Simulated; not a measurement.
# Quasiparticle gap of Sr2Nb2O7 (Cmc2_1)

Wanted: the gap of Sr2Nb2O7 (Cmc2_1) with a many-body correction, and the time that it takes.

Program: an electronic-structure code. Level of theory: LDA, then G0W0 on it, plane waves, PAW. Results are calculated unless marked as measured.

**1. The structure**

It takes space group Cmc2_1 (No. 36, orthorhombic). The conventional cell has a = 3.933 Å, b = 26.726 Å, c = 5.683 Å, α = 90.00°, β = 90.00°, γ = 90.00°. Nearest to Sr lie 12 O at 2.54 to 2.98 Å. Nearest to Sr lie 7 O at 2.44 to 3.03 Å. Nearest to Nb lie 6 O at 1.83 to 2.23 Å. Nearest to Nb lie 6 O at 1.84 to 2.19 Å. O has 2 Nb at 1.95 to 2.07 Å and 2 Sr at 2.54 Å nearest. Nearest to O lie 1 Nb at 1.83 Å and 3 Sr at 2.51 to 2.65 Å. Farther neighbours and most contacts between anions are not listed.

Geometry: measured cell, ions relaxed with LDA. The runs that relaxed it are not among those shown. The default PAW set here is soft_2. Its files were made with PBE.

**2. Bands along the symmetry lines**

Levels along a band path and on the mesh show where this functional puts the band edges.

This step: DFT, LDA, plane waves, PAW.

input.yaml reads:

```yaml
crystal:
  lattice:
    - [1.9665, -13.363, 0.0]
    - [1.9665, 13.363, 0.0]
    - [0.0, 0.0, 5.683]
  atoms:
    - { symbol: Sr, position: [0.5521877735, 0.4478122265, 0.5350979701] }
    - { symbol: Sr, position: [0.4478122265, 0.5521877735, 0.0350979701] }
    - { symbol: Sr, position: [0.2884570159, 0.7115429841, 0.4875494494] }
    - { symbol: Sr, position: [0.7115429841, 0.2884570159, 0.9875494494] }
    - { symbol: Nb, position: [0.1606484813, 0.8393515187, 0.5150898079] }
    - { symbol: Nb, position: [0.8393515187, 0.1606484813, 0.0150898079] }
    - { symbol: Nb, position: [0.9434264842, 0.0565735158, 0.5349215033] }
    - { symbol: Nb, position: [0.0565735158, 0.9434264842, 0.0349215033] }
    - { symbol: O, position: [0.0935471133, 0.9064528867, 0.3315407553] }
    - { symbol: O, position: [0.9064528867, 0.0935471133, 0.8315407553] }
    - { symbol: O, position: [0.2020724294, 0.7979275706, 0.2582045411] }
    - { symbol: O, position: [0.7979275706, 0.2020724294, 0.7582045411] }
    - { symbol: O, position: [0.5473132226, 0.4526867774, 0.0581390819] }
    - { symbol: O, position: [0.4526867774, 0.5473132226, 0.5581390819] }
    - { symbol: O, position: [0.9940311537, 0.0059688463, 0.2826369759] }
    - { symbol: O, position: [0.0059688463, 0.9940311537, 0.7826369759] }
    - { symbol: O, position: [0.8925161746, 0.1074838254, 0.3171551388] }
    - { symbol: O, position: [0.1074838254, 0.8925161746, 0.8171551388] }
    - { symbol: O, position: [0.3501854685, 0.6498145315, 0.0412420124] }
    - { symbol: O, position: [0.6498145315, 0.3501854685, 0.5412420124] }
    - { symbol: O, position: [0.7875113644, 0.2124886356, 0.234822764] }
    - { symbol: O, position: [0.2124886356, 0.7875113644, 0.734822764] }
kpoints:
  mp_grid: { grid: [6, 6, 4] }
  band_path:
    path:
      - [[0.0, 0.0, 0.0], [-0.5, 0.5, 0.0], [-0.25541402, 0.74458598, 0.0]]
      - [[0.25541402, 0.25541402, 0.0], [0.0, 0.0, 0.0], [0.0, 0.0, 0.5], [0.25541402, 0.25541402, 0.5]]
      - [[-0.25541402, 0.74458598, 0.5], [-0.5, 0.5, 0.5], [-0.5, 0.5, 0.0]]
      - [[0.0, 0.0, 0.0], [0.0, 0.5, 0.0], [0.0, 0.5, 0.5], [0.0, 0.0, 0.5], [-0.5, 0.5, 0.5]]
    npoints: 10
hamiltonian:
  xc: lda
scf:
  occupations: { method: fermi_dirac, width: 0.02 }
  n_extra_bands: 11
output:
  eigenvalues: true
```

Command:

```sh
$ dft run input.yaml --threads 24 --pin off --max-ram 82944MiB --backend cuda --events-out ev --progress --plain --runs-dir out --devices 1 --max-vram 78GiB
```

Numbers of over 12 decimals in the logs are rounded to 6 here.

Output:

```text
basis.fft_grid_basis auto: the FFT boxes are laid along the combinations [[1, 1, 0], [0, 1, 0], [0, 0, 1]] of the cell's own vectors, 3.933, 13.507 and 5.683 Å long. The dense box has 27×96×40 points. Along the cell's own vectors, as sized, it would have 96×96×40, 3.56 times as many. Of the 4 symmetry operations that the crystal satisfies within crystal.symmetry.tolerance (time reversal apart; of a slab, those that k [...]
scf.n_extra_bands = 11 over 88 filled bands (N_el = 176.0): the run solves 99 bands
GPUs: using 1 of 1 available (devices: 1).
Engine: dft, aarch64-unknown-linux-gnu
Pseudopotentials: kind: paw
Pseudopotential: Sr, paw, valence charge 10, recommended cutoff 420 eV (normal), Sr.paw
Pseudopotential: Nb, paw, valence charge 13, recommended cutoff 420 eV (normal), Nb.paw
Pseudopotential: O, paw, valence charge 6, recommended cutoff 420 eV (normal), O.paw
Functional definition: SPW92
  exchange = slater_x
  correlation = pw_c
concurrent solve slots: 20 of 24 are kept, ahead of what memory takes: no pass of the eigensolver takes more rounds on 20
device memory: the entry about to start is reckoned to put 19.0 GiB on a device that reports 182.5 GiB free (of which the cap on the GPU budget leaves the run 78.0 GiB)
GPU FFT provider: cuFFT
GPU libraries: cuBLAS 13.8.1, cuFFT 12.4.0, cuSOLVER 12.3.2
GPU matrix products: emulated (plane waves: as basis.precision tells), large ones in fixed point in workspaces of 1.00 GiB
Crystal: 22 atoms, lattice volume = 298.680 Å³
Basis set: ecut = 420 eV, 5889 PW (Γ), FFT grids on a1+a2, a2, a3
Bands: 99, of which v1, the nominal top of the filled ones, is band 88 counted from 1 (87 counted from 0)
Symmetry: 4 space group operations
Space group: Cmc21 (ITA 36), of the structure as read, at distance tolerance 6.7e-5 Å
k-points: 39 of 144 (time reversal used)
Non-local potential: Sr, projectors of the file, l = 0: 3, l = 1: 2, l = 2: 2
Non-local potential: Nb, projectors of the file, l = 0: 3, l = 1: 2, l = 2: 2, l = 3: 1
Non-local potential: O, projectors of the file, l = 0: 2, l = 1: 2, l = 2: 1
PAW form: soft (Blöchl's): semilocal exchange-correlation on the pseudo side does not see the compensation charge
PAW frozen core: Sr, regenerated for the run's functional, and the local potential with it (the file was generated under x = pbe(κ = 0.804, μ = 0.219515), c = pbe(β = 0.066725))
PAW frozen core: Nb, regenerated for the run's functional, and the local potential with it (the file was generated under x = pbe(κ = 0.804, μ = 0.219515), c = pbe(β = 0.066725))
PAW frozen core: O, regenerated for the run's functional, and the local potential with it (the file was generated under x = pbe(κ = 0.804, μ = 0.219515), c = pbe(β = 0.066725))
PAW one-centre angular grid: Sr, 110 points (default); XC on 64 Gauss nodes
PAW one-centre angular grid: Nb, 590 points (default); XC on 64 Gauss nodes
PAW one-centre angular grid: O, 110 points (default); XC on 64 Gauss nodes
Initial density: superposition of atomic densities (neutral atoms: chi_scale 0, normalization atom), corrected by the library's trained network
Initial wavefunctions: pseudopotential atomic-orbital guess
GPU buffer pool allocated for 103680 grid points (all kernels)
GPU transforms: local potential and band sums: pruned to the plane-wave sphere, on 27×96×40
Functional: x = slater, c = lda
SCF iter   1: F=—  HF=-39353.021132 eV  |F-HF|=—  |Δ(HF+E_count)|=         —  Δρ=1.82e-2  dr2=1.03e0  ethr=1.77e-3  ⟨swp⟩=7.7  Hψ=18181  notcnv=0
preconditioner: auto → Resta (q_TF=auto, 2.498 Å⁻¹)  ε∞=5.9  [insulator: Δε(μ)=2.430 eV  Ē_g=11.299 eV  σ=0.020 eV  W_gap=1.00  n_scr=78 (ndim 8)  ℏωp=25.1 eV  f_vac=0.063  D(μ)=0.00/eV (n_scr^D=0)  ε∞_Penn≈5.9]
SCF iter   2: F=—  HF=-39352.834836 eV  |F-HF|=—  |Δ(HF+E_count)|=   1.86e-1  Δρ=7.13e-3  dr2=1.21e-1  ethr=5.85e-4  ⟨swp⟩=2.7  Hψ=6947  notcnv=0  defer=206
SCF iter   3: F=—  HF=-39352.810444 eV  |F-HF|=—  |Δ(HF+E_count)|=   2.44e-2  Δρ=2.61e-3  dr2=2.11e-2  ethr=6.85e-5  ⟨swp⟩=2.0  Hψ=5911  notcnv=0  defer=206
SCF iter   4: F=—  HF=-39352.805170 eV  |F-HF|=—  |Δ(HF+E_count)|=   5.27e-3  Δρ=1.36e-3  dr2=5.09e-3  ethr=1.20e-5  ⟨swp⟩=2.8  Hψ=5600  notcnv=0  defer=206
SCF iter   5: F=—  HF=-39352.803877 eV  |F-HF|=—  |Δ(HF+E_count)|=   1.29e-3  Δρ=2.95e-4  dr2=3.70e-4  ethr=2.89e-6  ⟨swp⟩=2.0  Hψ=6101  notcnv=0  defer=206
SCF iter   6: F=—  HF=-39352.804667 eV  |F-HF|=—  |Δ(HF+E_count)|=   7.90e-4  Δρ=1.30e-4  dr2=7.36e-5  ethr=2.10e-7  ⟨swp⟩=2.0  Hψ=5311  notcnv=0  defer=206
SCF iter   7: F=—  HF=-39352.804740 eV  |F-HF|=—  |Δ(HF+E_count)|=   7.28e-5  Δρ=6.98e-5  dr2=1.78e-5  ethr=4.18e-8  ⟨swp⟩=2.0  Hψ=6238  notcnv=0  defer=206
SCF iter   8: F=—  HF=-39352.804738 eV  |F-HF|=—  |Δ(HF+E_count)|=   1.76e-6  Δρ=3.32e-5  dr2=4.02e-6  ethr=1.01e-8  ⟨swp⟩=2.0  Hψ=6141  notcnv=0  defer=206
SCF iter   9: F=—  HF=-39352.804738 eV  |F-HF|=—  |Δ(HF+E_count)|=   1.97e-7  Δρ=1.08e-5  dr2=4.44e-7  ethr=2.29e-9  ⟨swp⟩=2.0  Hψ=5493  notcnv=0  defer=206
SCF iter  10: F=—  HF=-39352.804738 eV  |F-HF|=—  |Δ(HF+E_count)|=   3.52e-8  Δρ=8.52e-6  dr2=2.30e-7  ethr=5.68e-11  ⟨swp⟩=9.6  Hψ=14273  notcnv=0
SCF iter  11: F=-39352.804738 eV  HF=-39352.804738 eV  |F-HF|=7.20e-9  |Δ(HF+E_count)|=   2.37e-8  Δρ=1.97e-6  dr2=1.50e-8  ethr=5.68e-11  ⟨swp⟩=1.0  Hψ=10103  notcnv=0
SCF 1 converged in 11 iterations: F = -39352.804738 eV  dr2 = 1.50e-8
  greatest PAW one-centre occupation: 0.998 electrons in one spin orbital (limit 2), on the Nb atom at site 7 (counted from 0), in its partial waves of l = 0
concurrent solve slots: 23 of 24 are kept, ahead of what memory takes: no pass of the eigensolver takes more rounds on 23
device memory: the entry about to start is reckoned to put 16.5 GiB on a device that reports 180.7 GiB free (of which the cap on the GPU budget leaves the run 78.0 GiB)
NSCF: frozen V_eff on 114 k-points
SCF converged after 11 iterations
Free energy (F): -39352.804738 eV
Harris-Foulkes:  -39352.804738 eV  (|F-HF|=7.20e-9)
Internal energy: -39352.804738 eV  (E = F + TS)
E sigma→0 (E₀):  -39352.804738 eV
Fermi energy:    9.477628 eV
--- Per-component energies (eV) ---
  E_band       = -961.134717
  E_kinetic    = 5013.518504
  E_local      = -12214.348889  (includes V_loc(G=0)·N_el)
  E_nonlocal   = 1998.498856
  E_hartree    = 4089.835659
  E_xc         = -2407.409561
  E_vxc        = -2813.723368  (∫ρ·V_xc dr)
  E_paw        = -24302.133421  (= ΣΔE_a)
  E_vpaw       = -1124.788289  (= ΣTr[D̂ρ^β])
  E_aug_tail   = 0.034935  (compensation charges beyond the density's cutoff)
  E_ewald      = -11535.037041
  E_core_change = 4.236220  (= ΣΔE_core)
  E_smearing   = -0.000000  (= −TS)
  E_closure    = 0.000000  (closes the sum)
  Σ components = -39352.804738   (vs F -39352.804738, Δ=0.00e0)
--- Band table (eV; the first three rows and the last of 39) ---
  k-point 0: bands = [... 84 lower, 7.5724, 7.6603, 7.7485, 8.0384, 10.7856, 11.0619, 11.4682, 11.6035, ... 7 higher]
  k-point 1: bands = [... 84 lower, 7.4551, 7.4657, 7.7158, 7.9248, 10.9612, 11.0729, 11.5708, 11.8550, ... 7 higher]
  k-point 2: bands = [... 84 lower, 7.4395, 7.4395, 7.6876, 7.6876, 11.0766, 11.0766, 11.7784, 11.7784, ... 7 higher]
  k-point 38: bands = [... 84 lower, 7.4171, 7.4171, 7.6003, 7.6003, 11.0959, 11.0959, 11.7053, 11.7053, ... 7 higher]
```

The job ended after 3.1 s (1 × NVIDIA GB200 (shared by 2 runs) with 24 threads of Arm Neoverse V2, shared host; peak memory 1.1 GiB).

Numbers from this step:

```
filled bands         : 88
gap                  : 2.652 eV
valence top at       : S
conduction bottom at : Γ
least direct gap     : 2.747 eV
```

Over mesh and path the gap is 2.652 eV, from k = (0.000, 0.500, 0.000) to k = Γ. The least direct gap found is 2.747 eV, at k = Γ.

Electronic bands along the path, in eV, zero at the top of the highest nominally filled band:

```
     point  band 85  band 86  band 87  band 88  band 89  band 90  band 91  band 92
         Γ    -0.56    -0.47    -0.38    -0.09     2.65     2.93     3.34     3.47
   halfway    -0.57    -0.51    -0.34    -0.10     2.69     2.92     3.36     3.38
         Y    -0.56    -0.54    -0.30    -0.11     2.73     2.90     3.32     3.39
   halfway    -0.49    -0.48    -0.39    -0.07     3.45     3.46     3.67     3.79
        C0    -0.17    -0.07    -0.04    -0.01     3.54     4.20     4.50     4.54
jump to Σ0    -0.17    -0.07    -0.04    -0.01     3.54     4.20     4.50     4.54
   halfway    -0.54    -0.49    -0.46    -0.05     3.38     3.51     3.71     3.88
         Γ    -0.56    -0.47    -0.38    -0.09     2.65     2.93     3.34     3.47
   halfway    -0.68    -0.67    -0.42    -0.21     2.83     2.94     3.44     3.72
         Z    -0.69    -0.69    -0.45    -0.45     2.94     2.94     3.65     3.65
   halfway    -0.60    -0.60    -0.37    -0.37     3.63     3.63     3.94     3.94
        A0    -0.26    -0.26    -0.10    -0.10     4.31     4.31     4.61     4.61
jump to E0    -0.26    -0.26    -0.10    -0.10     4.31     4.31     4.61     4.61
   halfway    -0.60    -0.60    -0.41    -0.41     3.58     3.58     3.87     3.87
         T    -0.72    -0.72    -0.53    -0.53     2.96     2.96     3.57     3.57
   halfway    -0.66    -0.63    -0.39    -0.26     2.84     2.88     3.57     3.71
         Y    -0.56    -0.54    -0.30    -0.11     2.73     2.90     3.32     3.39
 jump to Γ    -0.56    -0.47    -0.38    -0.09     2.65     2.93     3.34     3.47
   halfway    -0.53    -0.48    -0.47    -0.05     3.38     3.49     3.68     3.85
         S    -0.18    -0.06    -0.06     0.00     3.54     4.21     4.50     4.55
   halfway    -0.29    -0.19    -0.09    -0.02     3.88     4.31     4.56     4.56
         R    -0.26    -0.26    -0.10    -0.10     4.31     4.31     4.61     4.61
   halfway    -0.60    -0.60    -0.38    -0.38     3.60     3.60     3.91     3.91
         Z    -0.69    -0.69    -0.45    -0.45     2.94     2.94     3.65     3.65
   halfway    -0.70    -0.70    -0.48    -0.48     2.95     2.95     3.61     3.61
         T    -0.72    -0.72    -0.53    -0.53     2.96     2.96     3.57     3.57
```

(Continued in part 2 of 2.)

[Paths, hosts, dates, memory and timing lines, banners, echoed tables and standing remarks are left out of the program output.]

[Logs are printed without paths, hosts, clocks, repeated set-up lines and the standing remarks that a program may print on its own settings, such as how far it seeks lower states.]

[Runs of the session that timed out or met a known fault of the program may be left out.]

[Cells called generated may have been cut or substituted from an entry of the Crystallography Open Database or the Materials Project.]

[Hosts, paths, dates, database ids (printed as entryN), source tags and the programs' standing remarks are cut or masked in the printed files.]

[Where an RPA ε∞ is given, it is that of the G0W0 mesh and is not shown converged in it. Names of k-points follow the symmetry that the program found, which can be lower than the space group named. Band edges on a path are those of the sampled points; other points can move an edge, and change direct to indirect where valleys lie close.]

[Hybrid gaps are those of their k-mesh and are not shown converged in it.]
